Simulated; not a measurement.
# Monolayer PbIF: surface electronic structure, part 5 of 5

How far below the vacuum do the levels of monolayer PbIF lie, and where along the normal do they sit?

DFT, r2SCAN, plane-wave PAW, default files, scalar-relativistic (the session's first sound run).

So far, ionisation potential, upper face (eV): step 3 (relaxing the atoms, r2SCAN) 6.89; step 5 (with spin–orbit coupling, r2SCAN spin-orbit) 6.63; step 6 (core levels by total-energy differences, r2SCAN) 6.89; step 7 (with PBEsol) 6.63; step 8 (maps in the surface zone, r2SCAN) 6.89.

### 9. Other settings: scf.initial_density.chi_scale = 0.3

This step: DFT, r2SCAN, plane-wave PAW, default files, scalar-relativistic; changed: scf.initial_density.chi_scale = 0.3.

Some settings are changed to see whether the read-outs move.

input.yaml

```yaml
crystal:
  lattice:
    - [4.2374, 0.0, 0.0]
    - [0.0, 4.2374, 0.0]
    - [0.0, 0.0, 20.931728]
  atoms:
    - { symbol: I, position: [0.0, 0.5, 0.6432577529] }
    - { symbol: Pb, position: [0.5, 0.0, 0.5680768296] }
    - { symbol: F, position: [0.5, 0.5, 0.5] }
    - { symbol: F, position: [0.0, 0.0, 0.5] }
    - { symbol: Pb, position: [0.0, 0.5, 0.4319231704] }
    - { symbol: I, position: [0.5, 0.0, 0.3567422471] }
kpoints:
  mp_grid: { grid: [6, 6, 1] }
scf:
  occupations: { method: fermi_dirac, width: 0.02 }
  n_extra_bands: 11
  initial_density: { chi_scale: 0.3 }
hamiltonian:
  xc: r2scan
  pseudopotentials: { kind: paw }
output:
  forces: true
  write_potential: true
  volumetric_format: []
  dos:
    projected: true
    de: 0.05
    e_range: [-30, 12]
    method: { smearing: { sigma: 0.12, scheme: gaussian } }
```

Run with:

```
> dft run input.yaml --threads 4 --pin off --max-ram 12288MiB --backend cpu --events-out ev --progress --plain --runs-dir out
```

Numbers of over 12 decimals in the logs are rounded to 6 here.

Output:

```text
[...]
Crystal: 6 atoms, lattice volume = 375.841 Å³
Basis set: ecut = 500 eV, 9541 PW (Γ), exchange–correlation on 128×128×640 points (64 copies of the dense FFT grid, shifted against one another)
Bands: 49, of which v1, the nominal top of the filled ones, is band 38 counted from 1 (37 counted from 0)
Symmetry: 16 space group operations
[...]
k-points: 10 of 36
[...]
SCF iter   1: F=—  HF=-40795.170634 eV  |F-HF|=—  |Δ(HF+E_count)|=         —  Δρ=3.96e-1  dr2=2.69e3  dr2_τ=2.01e1  ethr=3.10e-3  ⟨swp⟩=12.9  Hψ=3110  notcnv=0  defer=2
[...]
SCF iter  13: F=-40521.412532 eV  HF=-40521.412532 eV  |F-HF|=3.13e-7  |Δ(HF+E_count)|=   3.66e-7  Δρ=4.48e-6  dr2=6.51e-8  dr2_τ=4.66e-9  ethr=1.32e-10  ⟨swp⟩=26.7  Hψ=5459  notcnv=0
SCF 1 converged in 13 iterations: F = -40521.412532 eV  dr2 = 6.51e-8
[...]
SCF converged after 13 iterations
Free energy (F): -40521.412532 eV
[...]
Internal energy: -40521.412532 eV  (E = F + TS)
E sigma→0 (E₀):  -40521.412532 eV
Fermi energy:    0.021870 eV
[...]
--- Forces (eV/Å), atoms counted from 1 ---
  atom   1  I      0.00000000     0.00000000     0.03667481
  atom   2  Pb     0.00000000     0.00000000     0.02545894
  atom   3  F      0.00000000     0.00000000     0.00000000
  atom   4  F      0.00000000     0.00000000     0.00000000
  atom   5  Pb     0.00000000     0.00000000    -0.02545894
  atom   6  I      0.00000000     0.00000000    -0.03667481
  max |Σ_I F_I| component: 6.94e-18 eV/Å
--- Band table (eV; the first three rows and the last of 10) ---
  k-point 0: bands = [... 34 lower, -1.9327, -1.7977, -1.7977, -1.7677, 1.3526, 2.7342, 4.4740, 4.4740, ... 7 higher]
  k-point 1: bands = [... 34 lower, -1.8129, -1.7029, -1.6346, -1.4819, 1.9544, 2.9701, 3.8357, 4.2678, ... 7 higher]
  k-point 2: bands = [... 34 lower, -1.6941, -1.6405, -1.5440, -1.4903, 2.9450, 3.0573, 3.2531, 3.7972, ... 7 higher]
  k-point 9: bands = [... 34 lower, -3.1067, -3.1067, -1.8120, -1.8120, 2.6642, 2.6642, 3.1066, 3.1066, ... 7 higher]
```

Run time: 19 s. Hardware: 4 threads of Arm Neoverse V1, shared host; peak memory 1.5 GiB; 71 s of CPU time.

This step gave:

| Item | Value |
| --- | --- |
| Fermi energy | 0.02187 eV |
| upper vacuum level less the lowest empty level (Kohn–Sham affinity) | 4.196 eV |

The DOS has structure finer than the step of the table below, so its rows give means over 1 eV, whole bins alone (the curve runs from -25.7 to 7.34 eV). Peaks (eV: height): total -23.7: 13.0, -16.5: 79.8, -3.6: 10.9, -1.0: 10.7; F 2p -7.6: 2.34, -4.8: 6.03, -3.6: 8.81; I 5p -1.0: 8.48, -0.6: 7.95, 5.6: 1.25; Pb 6s -7.6: 5.91, -3.5: 0.741, -0.3: 0.759; I 5s -11.2: 7.04.

DOS against E, zero at the valence-band maximum; means over each step; 7 of 8 lines; values in states/eV/cell:

| E (eV) | total | F 2p | I 5p | Pb 6s | I 5s | Pb 6p | F 2s |
| --- | --- | --- | --- | --- | --- | --- | --- |
| -25 | 0 | 0 | 0 | 0 | 0 | 0 | 0 |
| -24 | 3.57 | 3.2e-4 | 0.00131 | 0.0276 | 3.3e-4 | 0.187 | 3.32 |
| -23 | 0.433 | 3.4e-5 | 4.2e-5 | 7.5e-4 | 2.9e-5 | 0.0129 | 0.415 |
| -22 | 0 | 0 | 0 | 0 | 0 | 0 | 0 |
| -21 | 0 | 0 | 0 | 0 | 0 | 0 | 0 |
| -20 | 0 | 0 | 0 | 0 | 0 | 0 | 0 |
| -19 | 0 | 0 | 0 | 0 | 0 | 0 | 0 |
| -18 | 0 | 0 | 0 | 0 | 0 | 0 | 0 |
| -17 | 6.25 | 0.0144 | 0.00345 | 1.7e-4 | 0.00343 | 0.00144 | 0.00362 |
| -16 | 13.8 | 0.0242 | 0.00728 | 3.2e-4 | 0.00723 | 0.00350 | 0.0241 |
| -15 | 0 | 0 | 0 | 0 | 0 | 0 | 0 |
| -14 | 0 | 0 | 0 | 0 | 0 | 0 | 0 |
| -13 | 0 | 0 | 0 | 0 | 0 | 0 | 0 |
| -12 | 0.580 | 0.00236 | 0.00244 | 0.0344 | 0.502 | 0.0377 | 6.2e-4 |
| -11 | 3.42 | 0.00568 | 0.00902 | 0.0522 | 3.15 | 0.188 | 0.00407 |
| -10 | 0 | 0 | 0 | 0 | 0 | 0 | 0 |
| -9 | 0 | 0 | 0 | 0 | 0 | 0 | 0 |
| -8 | 1.39 | 0.373 | 0.0567 | 0.934 | 0.0140 | 0.00680 | 0.00495 |
| -7 | 2.43 | 0.516 | 0.124 | 1.66 | 0.0793 | 0.0140 | 0.0272 |
| -6 | 0.181 | 0.00827 | 0.0121 | 0.140 | 0.0133 | 0.00125 | 0.00590 |
| -5 | 3.03 | 2.47 | 0.105 | 0.0132 | 0.0268 | 0.384 | 0.00233 |
| -4 | 5.97 | 5.04 | 0.228 | 0.191 | 0.0153 | 0.436 | 0.00721 |
| -3 | 3.00 | 2.19 | 0.218 | 0.327 | 0.0101 | 0.225 | 3.0e-4 |
| -2 | 1.23 | 0.0915 | 0.914 | 0.0350 | 0.00253 | 0.168 | 0.00630 |
| -1 | 7.05 | 0.411 | 5.81 | 0.254 | 0.0145 | 0.490 | 0.0153 |
| 0 | 3.72 | 0.128 | 3.18 | 0.259 | 0.00504 | 0.129 | 0.00212 |
| 1 | 0 | 0 | 0 | 0 | 0 | 0 | 0 |
| 2 | 0.00210 | 0 | 2.5e-5 | 7.1e-6 | 6.1e-5 | 0.00182 | 1.2e-4 |
| 3 | 0.524 | 0.0126 | 0.0374 | 0.00120 | 0.00815 | 0.416 | 0.0239 |
| 4 | 3.15 | 0.138 | 0.290 | 0.0216 | 0.0491 | 2.39 | 0.0899 |
| 5 | 4.48 | 0.225 | 0.420 | 0.0284 | 0.0768 | 3.44 | 0.0245 |
| 6 | 3.84 | 0.226 | 0.480 | 0.00713 | 0.0146 | 2.84 | 0.00384 |

Simulated valence spectra by photon energy, shown to 13 eV, since a deeper line would dwarf them at some energies; the 100 % can be that line's tail at the edge; this run's widths, added to any smearing of the DOS itself: Gaussian 0.3 eV, Lorentzian 0.05 eV. The intensity by binding energy, zero at the valence-band maximum; values in % of the maximum within 13 eV:

| binding energy (eV) | 21.2 eV | 100 eV | 250 eV | 1486.7 eV | 5414.7 eV |
| --- | --- | --- | --- | --- | --- |
| -1.0 | 0.489 | 0.112 | 0.201 | 0.502 | 0.382 |
| -0.5 | 1.40 | 0.228 | 0.505 | 1.43 | 1.10 |
| 0.0 | 37.6 | 4.15 | 12.1 | 39.2 | 30.3 |
| 0.5 | 94.1 | 11.7 | 31.1 | 95.7 | 73.5 |
| 1.0 | 91.6 | 14.1 | 32.3 | 90.9 | 70.1 |
| 1.5 | 39.5 | 7.37 | 14.8 | 38.0 | 29.2 |
| 2.0 | 9.58 | 1.87 | 3.67 | 9.18 | 7.07 |
| 2.5 | 4.28 | 2.94 | 3.30 | 2.66 | 2.04 |
| 3.0 | 21.1 | 19.4 | 20.0 | 8.78 | 6.50 |
| 3.5 | 96.3 | 96.1 | 96.2 | 29.2 | 16.6 |
| 4.0 | 60.7 | 63.4 | 62.6 | 15.4 | 6.58 |
| 4.5 | 61.2 | 62.1 | 61.4 | 16.3 | 7.66 |
| 5.0 | 31.4 | 31.7 | 31.4 | 8.97 | 4.61 |
| 5.5 | 1.08 | 1.05 | 1.06 | 0.519 | 0.358 |
| 6.0 | 0.704 | 0.557 | 0.766 | 1.14 | 1.17 |
| 6.5 | 3.04 | 1.90 | 3.61 | 7.55 | 8.51 |
| 7.0 | 7.60 | 5.52 | 8.15 | 13.1 | 14.9 |
| 7.5 | 29.4 | 23.4 | 30.3 | 39.8 | 45.9 |
| 8.0 | 1.42 | 1.18 | 1.47 | 1.98 | 2.19 |
| 8.5 | 0.222 | 0.215 | 0.254 | 0.468 | 0.433 |
| 9.0 | 0.126 | 0.146 | 0.170 | 0.404 | 0.347 |
| 9.5 | 0.0880 | 0.129 | 0.160 | 0.458 | 0.390 |
| 10.0 | 0.0676 | 0.140 | 0.209 | 0.655 | 0.581 |
| 10.5 | - | 0.281 | 0.648 | 1.95 | 1.91 |
| 11.0 | - | 7.07 | 21.9 | 61.8 | 64.1 |
| 11.5 | - | 6.67 | 20.6 | 58.2 | 60.8 |
| 12.0 | - | 0.382 | 0.873 | 2.78 | 2.71 |
| 12.5 | - | 0.191 | 0.209 | 1.04 | 0.821 |

Spectra as before, but with a recipe of its own (widths, and in some runs the light), which changes peak heights and what is resolved: Gaussian 0.3 eV, Lorentzian 0.05 eV plus 0 times the binding energy, unpolarised light, analyser at 54.7°, emission 0° from the normal, Fermi edge at 300 K; some photon energies differ too.

The two runs compared:

| quantity | this run | base run | difference |
| --- | --- | --- | --- |
| ionisation potential, upper face (eV) | 6.8878 | 6.8884 | -6.0e-4 |
| upper vacuum level less the lowest empty level (Kohn–Sham affinity) (eV) | 4.196 | 4.1966 | -6.0e-4 |
| gap on the k-mesh (eV) | 2.6918 | 2.6918 | -5.7e-7 |

The ionisation potential, upper vacuum level less the lowest empty level (Kohn–Sham affinity) and gap on the k-mesh move by 0.00 eV at most against the base run, and the converged energy is the same to the last digits.

### 10. Outcome

| Quantity | Value |
| --- | --- |
| ionisation potential | 6.89 eV |
| electron affinity (Kohn–Sham) | 4.20 eV |

The valence top of monolayer PbIF lies 6.89 eV below the vacuum and the lowest empty level 4.20 eV without spin–orbit coupling (6.63 and 4.40 eV with it). The gap on the path is indirect, from a point between M and Γ to Γ; with spin–orbit coupling it is indirect, from a point between M and Γ to Γ, 2.22 eV. The scalar-relativistic gap is 0.56 eV wider than in the crystal as given, the usual direction, since the bands that disperse along the stacking narrow in few sheets; relaxation of the sheet may add to it. At 21.2 eV the valence spectrum has its highest listed peaks within 9.65 eV at 0.6 eV (I 5p), 0.9 eV (I 5p), 3.5 eV (F 2p) and 4.6 eV (F 2p). At 1486.7 eV the valence spectrum has its highest listed peaks within 13 eV at 0.6 eV (I 5p), 0.9 eV (I 5p), 3.5 eV (mixed, F 2p leading), 7.5 eV (Pb 6s) and 11.2 eV (I 5s), and the deeper Pb 5d line at 16.4 eV is higher still (without the spin–orbit splitting that a measurement shows). The shell named is the one with most of the intensity, cross sections included, not always the one with most states there. With spin-orbit coupling on, the ionisation potential moves from 6.89 to 6.63 eV. With PBEsol, the ionisation potential moves from 6.89 to 6.63 eV. Semilocal functionals put filled localised shells such as Pb 5d too near the top of the filled states. The affinity uses the Kohn–Sham gap, which is too small, so the true affinity is lower and the true ionisation potential usually higher.

[Logs are printed without paths, hosts, clocks, repeated set-up lines and the standing remarks that a program may print on its own settings, such as how far it seeks lower states.]

[Hosts, paths, dates, database ids (printed as entryN), source tags and the programs' standing remarks are cut or masked in the printed files.]

[Maps of the electrostatic potential energy from the program leave out the sawtooth potential of an applied field or a dipole correction, so their vacuum need not be flat; work functions include it.]
